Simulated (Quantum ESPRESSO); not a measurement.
## MnSe: parallel and opposed starts

Wanted: the moments of MnSe and the energy of each order that was tried.

Calculated with Quantum ESPRESSO 7.5; PBE with U = 4 eV on Mn d (ortho-atomic projectors); plane waves with GBRV 1.5 PBE potentials, no spin-orbit coupling.

The database entry behind the starting cell differs from later determinations by our own check (about 0.4 % short), so it need not match the best structure at ambient conditions.

## (1) The structure

It takes space group Fm-3m (No. 225, cubic). Conventional cell: a = 5.440 Å, b = 5.440 Å, c = 5.440 Å, α = 90.00°, β = 90.00°, γ = 90.00°. Nearest to Mn lie 6 Se at 2.72 Å. Nearest to Se lie 6 Mn at 2.72 Å. Farther neighbours and most contacts between anions are not listed.

The cell comes from the Crystallography Open Database.

## (2) Run 1 (ferro +)

The signs are those of the starting moments on the seeded atoms, the atoms that are given a moment.

pw.in

```
&CONTROL
  calculation = 'scf'
  prefix = 'pwscf'
  outdir = './tmp'
  pseudo_dir = './pseudo'
  disk_io = 'nowf'
/
&SYSTEM
  ibrav = 0
  celldm(1) = 8
  nat = 2
  ntyp = 2
  ecutwfc = 40
  ecutrho = 280
  nbnd = 19
  occupations = 'smearing'
  smearing = 'fd'
  degauss = 0.00367493
  nspin = 2
  starting_magnetization(1) = 0.3
  starting_magnetization(2) = 0
/
&ELECTRONS
  conv_thr = 4d-09
  electron_maxstep = 150
  mixing_beta = 0.3
/
ATOMIC_SPECIES
Mn     54.9380 mn_pbe_v1.5.uspp.F.UPF
Se     78.9710 se_pbe_v1.uspp.F.UPF
CELL_PARAMETERS alat
   0.0000000000000    0.6425068823728    0.6425068823728
   0.6425068823728    0.0000000000000    0.6425068823728
   0.6425068823728    0.6425068823728    0.0000000000000
ATOMIC_POSITIONS crystal
Mn      0.0000000000    0.0000000000    0.0000000000
Se      0.5000000000    0.5000000000    0.5000000000
K_POINTS automatic
8 8 8 0 0 0
HUBBARD {ortho-atomic}
U Mn-3d 4.0000
```

The run is started by

```sh
> OMP_NUM_THREADS=1 mpirun -n 4 pw.x -nk 4 -in pw.in > pw.out
```

The log of the run:

```text
Program PWSCF v.7.5 starts

     Message from routine setup:
     using ibrav=0 with symmetry is DISCOURAGED, use correct ibrav instead

     K-points division:     npool     =       4
     Subspace diagonalization in iterative solution of the eigenvalue problem:

     G-vector sticks info
     --------------------
     sticks:   dense  smooth     PW     G-vecs:    dense   smooth      PW
     Sum        1027     583    187                21595     9377    1639

     Using Slab Decomposition

     bravais-lattice index     =            0
     lattice parameter (alat)  =       8.0000  a.u.
     unit-cell volume          =     271.6022 (a.u.)^3
     number of atoms/cell      =            2
     number of atomic types    =            2
     number of electrons       =        21.00
     number of Kohn-Sham states=           19
     kinetic-energy cutoff     =      40.0000  Ry
     charge density cutoff     =     280.0000  Ry
     scf convergence threshold =      4.0E-09
     mixing beta               =       0.3000
     number of iterations used =            8  plain     mixing
     Exchange-correlation= SLA  PW   PBE  PBE
                           (   1   4   3   4   0   0   0)
     Hubbard projectors: ortho-atomic
     Hubbard parameters of DFT+U (Dudarev formulation) in eV:
     U(Mn-3d) =  4.0000

     Internal variables: lda_plus_u =T, lda_plus_u_kind = 0

     Internal variables: orbital_resolved =F, hub_pot_fix =F, apply_U = F

     celldm(1)=   8.000000  celldm(2)=   0.000000  celldm(3)=   0.000000
     celldm(4)=   0.000000  celldm(5)=   0.000000  celldm(6)=   0.000000

     crystal axes: (cart. coord. in units of alat)
               a(1) = (   0.000000   0.642507   0.642507 )
               a(2) = (   0.642507   0.000000   0.642507 )
               a(3) = (   0.642507   0.642507   0.000000 )

     reciprocal axes: (cart. coord. in units 2 pi/alat)
               b(1) = ( -0.778202  0.778202  0.778202 )
               b(2) = (  0.778202 -0.778202  0.778202 )
               b(3) = (  0.778202  0.778202 -0.778202 )

     PseudoPot. # 1 for Mn read from file:
     mn_pbe_v1.5.uspp.F.UPF
     Pseudo is Ultrasoft + core correction, Zval = 15.0
     Generated by new atomic code, or converted to UPF format
     Using radial grid of  859 points,  6 beta functions with:
                l(1) =   0
                l(2) =   0
                l(3) =   1
                l(4) =   1
                l(5) =   2
                l(6) =   2
     Q(r) pseudized with  8 coefficients,  rinner =    0.950   0.950   0.950
                                                       0.950   0.950

     PseudoPot. # 2 for Se read from file:
     se_pbe_v1.uspp.F.UPF
     Pseudo is Ultrasoft + core correction, Zval =  6.0
     Generated by new atomic code, or converted to UPF format
     Using radial grid of  877 points,  6 beta functions with:
                l(1) =   0
                l(2) =   0
                l(3) =   1
                l(4) =   1
                l(5) =   2
                l(6) =   2
     Q(r) pseudized with  8 coefficients,  rinner =    1.300   1.300   1.300
                                                       1.300   1.300

     atomic species   valence    mass     pseudopotential
     Mn               15.00    54.93800     Mn( 1.00)
     Se                6.00    78.97100     Se( 1.00)

     Starting magnetic structure
     atomic species   magnetization
     Mn              0.300
     Se              0.000

     48 Sym. Ops., with inversion, found

   Cartesian axes

     site n.     atom                  positions (alat units)
         1        Mn     tau(   1) = (   0.0000000   0.0000000   0.0000000  )
         2        Se     tau(   2) = (   0.6425069   0.6425069   0.6425069  )

     number of k points=    29  Fermi-Dirac smearing, width (Ry)=  0.0037
                       cart. coord. in units 2pi/alat
        k(    1) = (   0.0000000   0.0000000   0.0000000), wk =   0.0019531
        k(    2) = (   0.0972752   0.0972752  -0.0972752), wk =   0.0156250
        k(    3) = (   0.1945504   0.1945504  -0.1945504), wk =   0.0156250
        k(    4) = (   0.2918257   0.2918257  -0.2918257), wk =   0.0156250
        k(    5) = (  -0.3891009  -0.3891009   0.3891009), wk =   0.0078125
        [... 24 further k-points ...]

     Dense  grid:    21595 G-vectors     FFT dimensions: (  40,  40,  40)

     Smooth grid:     9377 G-vectors     FFT dimensions: (  30,  30,  30)

     Check: negative core charge=   -0.000028
     Generating pointlists ...
     new r_m :   0.2650 (alat units)  2.1203 (a.u.) for type    1
     new r_m :   0.2650 (alat units)  2.1203 (a.u.) for type    2

     Initial potential from superposition of free atoms

     starting charge      20.4998, renormalised to      21.0000

     STARTING HUBBARD OCCUPATIONS:

     =================== HUBBARD OCCUPATIONS ===================
     ------------------------ ATOM    1 ------------------------
     Tr[ns(  1)] (up, down, total) =   5.00000  0.00000  5.00000
     Atomic magnetic moment for atom   1 =   5.00000
     [... lines left out ...]
     Number of occupied Hubbard levels =    5.0000

     Atomic wfc used for Hubbard projectors are orthogonalized

     Starting wfcs are   17 randomized atomic wfcs +    2 random wfcs

     Self-consistent Calculation

     iteration #  1     ecut=    40.00 Ry     beta= 0.30
     Davidson diagonalization with overlap
     ethr =  1.00E-02,  avg # of iterations =  5.5

     =================== HUBBARD OCCUPATIONS ===================
     ------------------------ ATOM    1 ------------------------
     Tr[ns(  1)] (up, down, total) =   4.87539  0.13418  5.00957
     Atomic magnetic moment for atom   1 =   4.74121
     [... lines left out ...]
     Number of occupied Hubbard levels =    5.0096

     total energy              =    -254.72426967 Ry
     estimated scf accuracy    <       0.45846506 Ry

     total magnetization       =     5.00 Bohr mag/cell
     absolute magnetization    =     5.00 Bohr mag/cell

     iteration #  2     ecut=    40.00 Ry     beta= 0.30
     Davidson diagonalization with overlap
     ethr =  2.18E-03,  avg # of iterations =  1.6

     total energy              =    -254.80028313 Ry
     estimated scf accuracy    <       0.02304201 Ry

     total magnetization       =     5.00 Bohr mag/cell
     absolute magnetization    =     5.00 Bohr mag/cell

     iteration #  3     ecut=    40.00 Ry     beta= 0.30
     Davidson diagonalization with overlap
     ethr =  1.10E-04,  avg # of iterations =  3.9

     negative rho (up, down):  0.000E+00 5.024E-04

     total energy              =    -254.80818556 Ry
     estimated scf accuracy    <       0.00858401 Ry

     total magnetization       =     5.00 Bohr mag/cell
     absolute magnetization    =     5.00 Bohr mag/cell

     [... further iterations left out ...]

     iteration #  8     ecut=    40.00 Ry     beta= 0.30
     Davidson diagonalization with overlap
     ethr =  2.03E-07,  avg # of iterations =  2.1

     negative rho (up, down):  0.000E+00 5.446E-04

     total energy              =    -254.80904516 Ry
     estimated scf accuracy    <       0.00000086 Ry

     total magnetization       =     5.00 Bohr mag/cell
     absolute magnetization    =     5.00 Bohr mag/cell

     iteration #  9     ecut=    40.00 Ry     beta= 0.30
     Davidson diagonalization with overlap
     ethr =  4.09E-09,  avg # of iterations =  3.8

     negative rho (up, down):  0.000E+00 5.441E-04

     total energy              =    -254.80904554 Ry
     estimated scf accuracy    <       0.00000106 Ry

     total magnetization       =     5.00 Bohr mag/cell
     absolute magnetization    =     5.00 Bohr mag/cell

     iteration # 10     ecut=    40.00 Ry     beta= 0.30
     Davidson diagonalization with overlap
     ethr =  4.09E-09,  avg # of iterations =  2.0

     negative rho (up, down):  0.000E+00 5.440E-04

     total energy              =    -254.80904565 Ry
     estimated scf accuracy    <       0.00000007 Ry

     total magnetization       =     5.00 Bohr mag/cell
     absolute magnetization    =     5.00 Bohr mag/cell

     iteration # 11     ecut=    40.00 Ry     beta= 0.30
     Davidson diagonalization with overlap
     ethr =  3.40E-10,  avg # of iterations =  2.5

     negative rho (up, down):  0.000E+00 5.439E-04

     Magnetic moment per site  (integrated on atomic sphere of radius R)
     atom   1 (R=0.265)  charge= 13.2971  magn=  4.5702
     atom   2 (R=0.265)  charge=  4.4181  magn=  0.0825

     End of self-consistent calculation

     =================== HUBBARD OCCUPATIONS ===================
     ------------------------ ATOM    1 ------------------------
     Tr[ns(  1)] (up, down, total) =   4.97550  0.26170  5.23720
     Atomic magnetic moment for atom   1 =   4.71380
     [... lines left out ...]
     Number of occupied Hubbard levels =    5.2372

     [... lines left out ...]
     the Fermi energy is     9.7718 ev

!    total energy              =    -254.80904568 Ry
     estimated scf accuracy    <          3.9E-09 Ry
     smearing contrib. (-TS)   =      -0.00004595 Ry
     internal energy E=F+TS    =    -254.80899974 Ry

     The total energy is F=E-TS. E is the sum of the following terms:
     one-electron contribution =    -139.97208417 Ry
     hartree contribution      =      77.13312210 Ry
     xc contribution           =     -56.52388794 Ry
     ewald contribution        =    -135.48501958 Ry
     Hubbard energy            =       0.03886986 Ry

     total magnetization       =     5.00 Bohr mag/cell
     absolute magnetization    =     5.00 Bohr mag/cell

     convergence has been achieved in  11 iterations

=------------------------------------------------------------------------------=
   JOB DONE.
=------------------------------------------------------------------------------=
```

The job ended after 7.1 s (4 MPI ranks of Intel Xeon Platinum 8488C (Sapphire Rapids), shared host; peak memory 0.36 GiB; 28 s of CPU time).

Spin moment in the atom's sphere by atom:

```csv
atom,spin moment in the atom's sphere (μB)
Mn1,4.57
Se2,0.08
```

This step gave:

```yaml
smearing_term_ts: 6.25e-4 eV
magnetization: 5 μB
absolute_magnetization: 5 μB
final_state: ferromagnetic
```

## (3) Run 2 (antiferro q=(0,1/2,1/2) +−)

The cell is doubled to 4 atoms to hold this order. The wavevector q is in fractions of the reciprocal vectors of the crystal's primitive cell, as the cells of these inputs are built from it; moments change sign between cells as cos(2π q·R).

pw.in

```
&CONTROL
  calculation = 'scf'
  prefix = 'pwscf'
  outdir = './tmp'
  pseudo_dir = './pseudo'
  disk_io = 'nowf'
/
&SYSTEM
  ibrav = 0
  celldm(1) = 8
  nat = 4
  ntyp = 3
  ecutwfc = 40
  ecutrho = 280
  nbnd = 30
  occupations = 'smearing'
  smearing = 'fd'
  degauss = 0.00367493
  nspin = 2
  starting_magnetization(1) = 0.3
  starting_magnetization(2) = -0.3
  starting_magnetization(3) = 0
/
&ELECTRONS
  conv_thr = 8d-09
  electron_maxstep = 150
  mixing_beta = 0.3
/
ATOMIC_SPECIES
Mn1    54.9380 mn_pbe_v1.5.uspp.F.UPF
Mn2    54.9380 mn_pbe_v1.5.uspp.F.UPF
Se     78.9710 se_pbe_v1.uspp.F.UPF
CELL_PARAMETERS alat
   0.0000000000000    0.6425068823728    0.6425068823728
   1.2850137647455    0.0000000000000    1.2850137647455
   1.2850137647455    0.6425068823728    0.6425068823728
ATOMIC_POSITIONS crystal
Mn1     0.0000000000    0.0000000000    0.0000000000
Mn2     0.0000000000    0.5000000000    0.0000000000
Se      0.5000000000    0.0000000000    0.5000000000
Se      0.5000000000    0.5000000000    0.5000000000
K_POINTS automatic
8 4 8 0 0 0
HUBBARD {ortho-atomic}
U Mn1-3d 4.0000
U Mn2-3d 4.0000
```

The log of the run:

```text
[banner, memory and clock lines left out]
Program PWSCF v.7.5 starts

     Message from routine setup:
     using ibrav=0 with symmetry is DISCOURAGED, use correct ibrav instead

     bravais-lattice index     =            0
     lattice parameter (alat)  =       8.0000  a.u.
     unit-cell volume          =     543.2044 (a.u.)^3
     number of atoms/cell      =            4
     number of atomic types    =            3
     number of electrons       =        42.00
     number of Kohn-Sham states=           30
     kinetic-energy cutoff     =      40.0000  Ry
     charge density cutoff     =     280.0000  Ry
     scf convergence threshold =      8.0E-09
     mixing beta               =       0.3000
     number of iterations used =            8  plain     mixing
     Exchange-correlation= SLA  PW   PBE  PBE
                           (   1   4   3   4   0   0   0)
     Hubbard projectors: ortho-atomic
     Hubbard parameters of DFT+U (Dudarev formulation) in eV:
     U(Mn1-3d) =  4.0000
     U(Mn2-3d) =  4.0000

     Internal variables: lda_plus_u =T, lda_plus_u_kind = 0

     Internal variables: orbital_resolved =F, hub_pot_fix =F, apply_U = F

     celldm(1)=   8.000000  celldm(2)=   0.000000  celldm(3)=   0.000000
     celldm(4)=   0.000000  celldm(5)=   0.000000  celldm(6)=   0.000000

     crystal axes: (cart. coord. in units of alat)
               a(1) = (   0.000000   0.642507   0.642507 )
               a(2) = (   1.285014   0.000000   1.285014 )
               a(3) = (   1.285014   0.642507   0.642507 )

     reciprocal axes: (cart. coord. in units 2 pi/alat)
               b(1) = ( -0.778202  0.778202  0.778202 )
               b(2) = ( -0.000000 -0.778202  0.778202 )
               b(3) = (  0.778202  0.778202 -0.778202 )

     PseudoPot. # 1 for Mn read from file:
     mn_pbe_v1.5.uspp.F.UPF
     Pseudo is Ultrasoft + core correction, Zval = 15.0

     PseudoPot. # 2 for Mn read from file:
     mn_pbe_v1.5.uspp.F.UPF
     Pseudo is Ultrasoft + core correction, Zval = 15.0

     PseudoPot. # 3 for Se read from file:
     se_pbe_v1.uspp.F.UPF
     Pseudo is Ultrasoft + core correction, Zval =  6.0

     atomic species   valence    mass     pseudopotential
     Mn1              15.00    54.93800     Mn( 1.00)
     Mn2              15.00    54.93800     Mn( 1.00)
     Se                6.00    78.97100     Se( 1.00)

     Starting magnetic structure
     atomic species   magnetization
     Mn1             0.300
     Mn2            -0.300
     Se              0.000

     16 Sym. Ops., with inversion, found

   Cartesian axes

     site n.     atom                  positions (alat units)
         1        Mn1    tau(   1) = (   0.0000000   0.0000000   0.0000000  )
         2        Mn2    tau(   2) = (   0.6425069   0.0000000   0.6425069  )
         3        Se     tau(   3) = (   0.6425069   0.6425069   0.6425069  )
         4        Se     tau(   4) = (   1.2850138   0.6425069   1.2850138  )

     number of k points=    39  Fermi-Dirac smearing, width (Ry)=  0.0037
                       cart. coord. in units 2pi/alat
        k(    1) = (   0.0000000   0.0000000   0.0000000), wk =   0.0039062
        k(    2) = (   0.0972752   0.0972752  -0.0972752), wk =   0.0312500
        k(    3) = (   0.1945504   0.1945504  -0.1945504), wk =   0.0312500
        k(    4) = (   0.2918257   0.2918257  -0.2918257), wk =   0.0312500
        k(    5) = (  -0.3891009  -0.3891009   0.3891009), wk =   0.0078125
        [... 34 further k-points ...]

     Dense  grid:    43103 G-vectors     FFT dimensions: (  40,  80,  72)

     Smooth grid:    18649 G-vectors     FFT dimensions: (  30,  60,  54)

     Check: negative core charge=   -0.000028
     Generating pointlists ...
     new r_m :   0.2650 (alat units)  2.1203 (a.u.) for type    1
     new r_m :   0.2650 (alat units)  2.1203 (a.u.) for type    2
     new r_m :   0.2650 (alat units)  2.1203 (a.u.) for type    3

     Initial potential from superposition of free atoms

     starting charge      40.9997, renormalised to      42.0000

     STARTING HUBBARD OCCUPATIONS:

     =================== HUBBARD OCCUPATIONS ===================
     ------------------------ ATOM    1 ------------------------
     Tr[ns(  1)] (up, down, total) =   5.00000  0.00000  5.00000
     Atomic magnetic moment for atom   1 =   5.00000
     [... lines left out ...]
     ------------------------ ATOM    2 ------------------------
     Tr[ns(  2)] (up, down, total) =   0.00000  5.00000  5.00000
     Atomic magnetic moment for atom   2 =  -5.00000
     [... lines left out ...]
     Number of occupied Hubbard levels =   10.0000

     Atomic wfc used for Hubbard projectors are orthogonalized

     Starting wfcs are   34 randomized atomic wfcs

     Self-consistent Calculation

     iteration #  1     ecut=    40.00 Ry     beta= 0.30
     Davidson diagonalization with overlap
     ethr =  1.00E-02,  avg # of iterations =  4.5

     =================== HUBBARD OCCUPATIONS ===================
     ------------------------ ATOM    1 ------------------------
     Tr[ns(  1)] (up, down, total) =   4.87391  0.14205  5.01596
     Atomic magnetic moment for atom   1 =   4.73186
     [... lines left out ...]
     ------------------------ ATOM    2 ------------------------
     Tr[ns(  2)] (up, down, total) =   0.14205  4.87379  5.01584
     Atomic magnetic moment for atom   2 =  -4.73174
     [... lines left out ...]
     Number of occupied Hubbard levels =   10.0318

     total energy              =    -509.45690560 Ry
     estimated scf accuracy    <       0.90043838 Ry

     total magnetization       =    -0.00 Bohr mag/cell
     absolute magnetization    =     9.72 Bohr mag/cell

     iteration #  2     ecut=    40.00 Ry     beta= 0.30
     Davidson diagonalization with overlap
     ethr =  2.14E-03,  avg # of iterations =  2.0

     total energy              =    -509.59684207 Ry
     estimated scf accuracy    <       0.05369809 Ry

     total magnetization       =     0.00 Bohr mag/cell
     absolute magnetization    =     9.74 Bohr mag/cell

     [... further iterations left out ...]

     iteration # 11     ecut=    40.00 Ry     beta= 0.30
     Davidson diagonalization with overlap
     ethr =  1.94E-09,  avg # of iterations =  2.0

     negative rho (up, down):  4.711E-04 4.711E-04

     total energy              =    -509.62007844 Ry
     estimated scf accuracy    <       0.00000001 Ry

     total magnetization       =     0.00 Bohr mag/cell
     absolute magnetization    =     9.76 Bohr mag/cell

     iteration # 12     ecut=    40.00 Ry     beta= 0.30
     Davidson diagonalization with overlap
     ethr =  3.40E-11,  avg # of iterations =  6.4

     negative rho (up, down):  4.710E-04 4.710E-04

     Magnetic moment per site  (integrated on atomic sphere of radius R)
     atom   1 (R=0.265)  charge= 13.2975  magn=  4.5432
     atom   2 (R=0.265)  charge= 13.2975  magn= -4.5432
     atom   3 (R=0.265)  charge=  4.4159  magn= -0.0249
     atom   4 (R=0.265)  charge=  4.4159  magn=  0.0249

     End of self-consistent calculation

     =================== HUBBARD OCCUPATIONS ===================
     ------------------------ ATOM    1 ------------------------
     Tr[ns(  1)] (up, down, total) =   4.97300  0.27121  5.24421
     Atomic magnetic moment for atom   1 =   4.70179
     [... lines left out ...]
     ------------------------ ATOM    2 ------------------------
     Tr[ns(  2)] (up, down, total) =   0.27121  4.97300  5.24421
     Atomic magnetic moment for atom   2 =  -4.70178
     [... lines left out ...]
     Number of occupied Hubbard levels =   10.4884

     [... lines left out ...]
     the Fermi energy is     9.7275 ev

!    total energy              =    -509.62007848 Ry
     estimated scf accuracy    <          1.5E-09 Ry
     smearing contrib. (-TS)   =      -0.00004847 Ry
     internal energy E=F+TS    =    -509.62003001 Ry

     The total energy is F=E-TS. E is the sum of the following terms:
     one-electron contribution =    -279.96225949 Ry
     hartree contribution      =     154.26978635 Ry
     xc contribution           =    -113.03845475 Ry
     ewald contribution        =    -270.97003916 Ry
     Hubbard energy            =       0.08093705 Ry

     total magnetization       =    -0.00 Bohr mag/cell
     absolute magnetization    =     9.76 Bohr mag/cell

     convergence has been achieved in  12 iterations
```

Run time: 44 s. Hardware: 4 MPI ranks; peak memory 0.69 GiB.

Spin moment in the atom's sphere by atom:

```csv
atom,spin moment in the atom's sphere (μB)
Mn1,4.54
Mn2,-4.54
Se3,-0.02
Se4,0.02
```

Numbers from this step:

* smearing term TS: 6.59e-4 eV
* magnetization: 0 μB
* absolute magnetization: 9.759 μB
* final state: antiferromagnetic

(Part 1 of 2 ends here.)

[Logs and program files are shortened in this print: banners, set-up blocks, solver, clock and traceback lines can be left out without a mark of their own.]

[Logs are printed without paths, hosts, clocks, repeated set-up lines and the standing remarks that a program may print on its own settings, such as how far it seeks lower states.]

[Hosts, paths, dates, database ids (printed as entryN), source tags and the programs' standing remarks are cut or masked in the printed files.]

[Where a cell is said to come from a database of computed structures, the database is the Materials Project.]
